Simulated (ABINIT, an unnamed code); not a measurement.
# Converging GW for Li2HN (R3m) in ABINIT, part 2 of 2

Aim: raise bands and screening cutoff together for Li2HN (R3m) and follow gap.

ABINIT 10.8.3.22 (patched build); PBEsol and many-body steps on it, plane waves. Known limits of the many-body steps: not at the basis limit; coarse k mesh.

So far. Step 3 (Screening, 4×4×4 mesh, 15 bands, screening to 62.6 eV): Local fields lower ε∞ by 10 %. On a Γ-centred mesh this coarse the value itself is usually too large, while a short band sum pulls it down. Step 4 (15 bands, 62.6 eV): The gap on the mesh goes from 2.41 eV to 3.88 eV, a correction of +1.47 eV.

**6. 37 bands, 114.3 eV**

This step: G0W0 on PBEsol, plane waves, norm-conserving pseudopotentials.

Contents of run.abi:

```
acell 3*1.0 Angstrom
rprim 
  1.801550854310 1.040125870694 3.032341226900
  -1.801550854310 1.040125870694 3.032341226900
  0.000000000000 -2.080251741389 3.032341226900
ntypat 3
znucl 3 1 7
natom 4
typat 1 1 2 3
xred 
  0.282210000000 0.282210000000 0.282210000000
  0.747246000000 0.747246000000 0.747246000000
  0.088517000000 0.088517000000 0.088517000000
  0.975026000000 0.975026000000 0.975026000000
pp_dirpath "pseudos"
pseudos "Li.upf, H.upf, N.upf"
ecut 36
ngkpt 4 4 4
nshiftk 1
shiftk 0 0 0
kptopt 1
chksymbreak 0
istwfk *1
occopt 1
irdwfk 1
optdriver 4
nband 37
gwcalctyp 0
ecutsigx 36
symsigma 1
nkptgw 1
kptgw 
  0.0000000000 0.0000000000 0.0000000000
bdgw 
  5 8
ecuteps 4.2
irdscr 1
ppmodel 1
indata_prefix "in"
outdata_prefix "out"
tmpdata_prefix "tmp"
```

Command:

```
> abinit run.abi > log
```

Numbers of over 12 decimals in the logs are rounded to 6 here.

The log of the run:

```text
.Version 10.8.3.22 of ABINIT. v10.8.2 released Aug 2026.

 Symmetries : space group R3 m (#160); Bravais hR (rhombohedral)
[... echo of the input left out ...]
== DATASET  1 ==================================================================
-   mpi_nproc: 1, omp_nthreads: -1 (-1 if OMP is not activated)

--- !DatasetInfo
iteration_state: {dtset: 1, }
dimensions: {natom: 4, nkpt: 13, mband: 37, nsppol: 1, nspinor: 1, nspden: 1, mpw: 2393, }
cutoff_energies: {ecut:  36.0, pawecutdg:  -1.0, }
electrons: {nelect:   1.20000000E+01, charge:   0.00000000E+00, occopt:   1.00000000E+00, tsmear:   1.00000000E-02, }

 SIGMA: Calculation of the GW corrections

 Based on a program developped by R.W. Godby, V. Olevano, G. Onida, and L. Reining.
 Incorporated in ABINIT by V. Olevano, G.-M. Rignanese, and M. Torrent.
.Using double precision arithmetic ; gwpc =  8

[... cell and pseudopotentials left out ...]
--------------------------------------------------------------------------------

 ==== K-mesh for the wavefunctions ====
 Number of points in the irreducible wedge :    13
[... list of points left out ...]
 Together with  6 symmetry operations and time-reversal symmetry
 yields    64 points in the full Brillouin Zone.

 ==== Q-mesh for screening function ====
 Number of points in the irreducible wedge :    13
[... list of points left out ...]
 Together with  6 symmetry operations and time-reversal symmetry
 yields    64 points in the full Brillouin Zone.

 vcoul_init : cutoff-mode = AUXILIARY_FUNCTION
 q-points for optical limit:   1
     1)      0.000010    0.000020    0.000030
 setmesh: FFT mesh size selected  =    40x   40x   40
          total number of points  =        64000

 Number of electrons calculated from density =   12.0000; Expected =   12.0000
[...]
number of k-points in IBZ                          13
 number of q-points in IBZ                          13
 number of symmetry operations                       6
 number of k-points in BZ                           64
 number of q-points in BZ                           64
 number of frequencies for dSigma/dE                 9
 frequency step for dSigma/dE [eV]                0.25
 number of omega for Sigma on real axis              0
 max omega for Sigma on real axis  [eV]           0.00
 zcut for avoiding poles [eV]                     0.10

 EPSILON^-1 parameters (SCR file):
 dimension of the eps^-1 matrix on file            101
 dimension of the eps^-1 matrix used               101
 number of plane-waves for wavefunctions          2373
 number of bands                                    37
 number of q-points in IBZ                          13
 number of frequencies                               2
 number of real frequencies                          1
 number of imag frequencies                          1

 matrix elements of self-energy operator (all in [eV])

 Perturbative Calculation

--- !SelfEnergy_ee
iteration_state: {dtset: 1, }
kpoint     : [   0.000,    0.000,    0.000, ]
spin       : 1
KS_gap     :    2.408
QP_gap     :    3.936
Delta_QP_KS:    1.528
data: !SigmaeeData |
     Band     E0 <VxcDFT>   SigX SigC(E0)      Z dSigC/dE  Sig(E)    E-E0       E
        5   1.344 -15.942 -19.982   3.322   0.772  -0.296 -16.495  -0.554   0.791
        6   1.344 -15.942 -19.982   3.322   0.772  -0.296 -16.495  -0.554   0.791
        7   3.753 -10.253  -5.816  -3.247   0.819  -0.221  -9.279   0.974   4.727
        8   8.129  -9.332  -4.079  -3.695   0.824  -0.213  -8.048   1.284   9.412

== END DATASET(S) ==============================================================
================================================================================

 -outvars: echo values of variables after computation  --------
           etotal      0.0000000000E+00
            nband          37
             nkpt          13
          spgroup         160
 [... the other variables as echoed above ...]

 Calculation completed.
```

This step gave:

| Property | Result |
| --- | --- |
| G0W0 gap on the points computed | 3.936 eV |
| starting gap on the mesh | 2.408 eV |
| k of the valence top | 0, 0, 0 |
| k of the conduction bottom | 0, 0, 0 |
| Z at the valence top | 0.772 |
| Z at the conduction bottom | 0.819 |
| least direct G0W0 gap on the computed points | 3.936 eV |

Against G0W0 in ABINIT (4×4×4 mesh, 15 bands, screening to 62.6 eV, Godby-Needs plasmon pole), the gap moves by +0.056 eV.

**7. Screening, 4×4×4 mesh, 83 bands, screening to 176.9 eV**

This step: RPA screening on PBEsol, plane waves, norm-conserving pseudopotentials.

run.abi, as its differences from that of step 6:

```diff
@@ -25,15 +25,8 @@
 irdwfk 1
-optdriver 4
-nband 37
-gwcalctyp 0
-ecutsigx 36
-symsigma 1
-nkptgw 1
-kptgw 
-  0.0000000000 0.0000000000 0.0000000000
-bdgw 
-  5 8
-ecuteps 4.2
-irdscr 1
-ppmodel 1
+optdriver 3
+nband 83
+ecuteps 6.5
+inclvkb 2
+awtr 1
+symchi 1
 indata_prefix "in"
```

Command:

```
> abinit run.abi > log
```

The log of the run:

```text
.Version 10.8.3.22 of ABINIT. v10.8.2 released Aug 2026.

 Symmetries : space group R3 m (#160); Bravais hR (rhombohedral)
[... echo of the input left out ...]
== DATASET  1 ==================================================================
-   mpi_nproc: 1, omp_nthreads: -1 (-1 if OMP is not activated)

--- !DatasetInfo
iteration_state: {dtset: 1, }
dimensions: {natom: 4, nkpt: 13, mband: 83, nsppol: 1, nspinor: 1, nspden: 1, mpw: 2393, }
cutoff_energies: {ecut:  36.0, pawecutdg:  -1.0, }
[...]
--------------------------------------------------------------------------------
[... chi0 elements left out ...]
 For q-point:  0.000010 0.000020 0.000030
  dielectric constant =   3.6308
  dielectric constant without local fields =   4.1609

  Average fulfillment of the sum rule on Im[epsilon] for q-point    1 :     75.20  [%]
[... wings left out ...]
  q-point number  2        q = ( 0.250000, 0.000000, 0.000000) [r.l.u.]
--------------------------------------------------------------------------------
[... chi0 elements left out ...]
  Average fulfillment of the sum rule on Im[epsilon] for q-point    2 :     85.50  [%]

 [... 11 further q-points ...]
```

This step gave:

```yaml
eps_infinity_with_local_fields_on_this_mesh_along_the_program_s_q_direction: 3.631
the_same_without_local_fields: 4.161
plasma_frequency: 22.03 eV
plane_waves_in_the_screening_matrix: 169
```

**8. 83 bands, 176.9 eV**

This step: G0W0 on PBEsol, plane waves, norm-conserving pseudopotentials.

run.abi, as its differences from that of step 7:

```diff
@@ -25,8 +25,15 @@
 irdwfk 1
-optdriver 3
+optdriver 4
 nband 83
+gwcalctyp 0
+ecutsigx 36
+symsigma 1
+nkptgw 1
+kptgw 
+  0.0000000000 0.0000000000 0.0000000000
+bdgw 
+  5 8
 ecuteps 6.5
-inclvkb 2
-awtr 1
-symchi 1
+irdscr 1
+ppmodel 1
 indata_prefix "in"
```

Command:

```
> abinit run.abi > log
```

The log of the run:

```text
.Version 10.8.3.22 of ABINIT. v10.8.2 released Aug 2026.

 Symmetries : space group R3 m (#160); Bravais hR (rhombohedral)
[... echo of the input left out ...]
== DATASET  1 ==================================================================
-   mpi_nproc: 1, omp_nthreads: -1 (-1 if OMP is not activated)

--- !DatasetInfo
iteration_state: {dtset: 1, }
dimensions: {natom: 4, nkpt: 13, mband: 83, nsppol: 1, nspinor: 1, nspden: 1, mpw: 2393, }
cutoff_energies: {ecut:  36.0, pawecutdg:  -1.0, }
[...]
6   1.344 -15.942 -19.982   2.942   0.767  -0.304 -16.784  -0.842   0.502
        7   3.753 -10.253  -5.816  -3.422   0.817  -0.224  -9.424   0.829   4.581
        8   8.129  -9.332  -4.079  -3.957   0.822  -0.217  -8.267   1.065   9.193

== END DATASET(S) ==============================================================
================================================================================

 -outvars: echo values of variables after computation  --------
           etotal      0.0000000000E+00
            nband          83
             nkpt          13
          spgroup         160
 [... the other variables as echoed above ...]

 Calculation completed.
```

Numbers from this step:

* G0W0 gap on the points computed: 4.079 eV
* starting gap on the mesh: 2.408 eV
* k of the valence top: 0, 0, 0
* k of the conduction bottom: 0, 0, 0
* least direct G0W0 gap on the computed points: 4.079 eV

Against G0W0 in ABINIT (4×4×4 mesh, 37 bands, screening to 114.3 eV, Godby-Needs plasmon pole), the gap moves by +0.143 eV.

**9. Side by side**

| run | mesh | bands | screening cutoff (eV) | DFT gap (eV) | gap on the mesh (eV) | direct (eV) | ε∞ used |
| --- | --- | --- | --- | --- | --- | --- | --- |
| 15 bands, 62.6 eV | 4×4×4 | 15 | 62.6 | 2.408 | 3.880 | 3.880 | 3.65 |
| 37 bands, 114.3 eV | 4×4×4 | 37 | 114.3 | 2.408 | 3.936 | 3.936 | 3.63 |
| 83 bands, 176.9 eV | 4×4×4 | 83 | 176.9 | 2.408 | 4.079 | 4.079 | 3.63 |

**10. What came out**

* 15 bands, 62.6 eV: 3.880 eV
* 37 bands, 114.3 eV: 3.936 eV
* 83 bands, 176.9 eV: 4.079 eV
* known limits: not at the basis limit; coarse k mesh

In words: From the first rung to the last the gap moves by +0.20 eV. The steps are not yet shrinking, so no limit is drawn. In the G0W0 runs levels were corrected at 1 k point alone, so a gap called «on the mesh» is the least over those, and an edge elsewhere would be missed. The 4×4×4 mesh is coarse for this cell, which bears on the long-range parts of exchange and screening.

[Paths, hosts, dates, memory and timing lines, banners, echoed tables and standing remarks are left out of the program output.]

[Logs are printed without paths, hosts, clocks, repeated set-up lines and the standing remarks that a program may print on its own settings, such as how far it seeks lower states.]

[Runs of the session that timed out or met a known fault of the program may be left out.]

[Hosts, paths, dates, database ids (printed as entryN), source tags and the programs' standing remarks are cut or masked in the printed files.]

[G0W0 gaps are taken among the corrected bands and points alone; a level outside them can change the order at an edge.]

[Where the unnamed code stands beside ABINIT at settings called matched, ABINIT's density can come from a denser mesh and the files from another edition; pairs whose starting gaps differed by over 0.03 eV were left out, so agreement reads better than it is.]
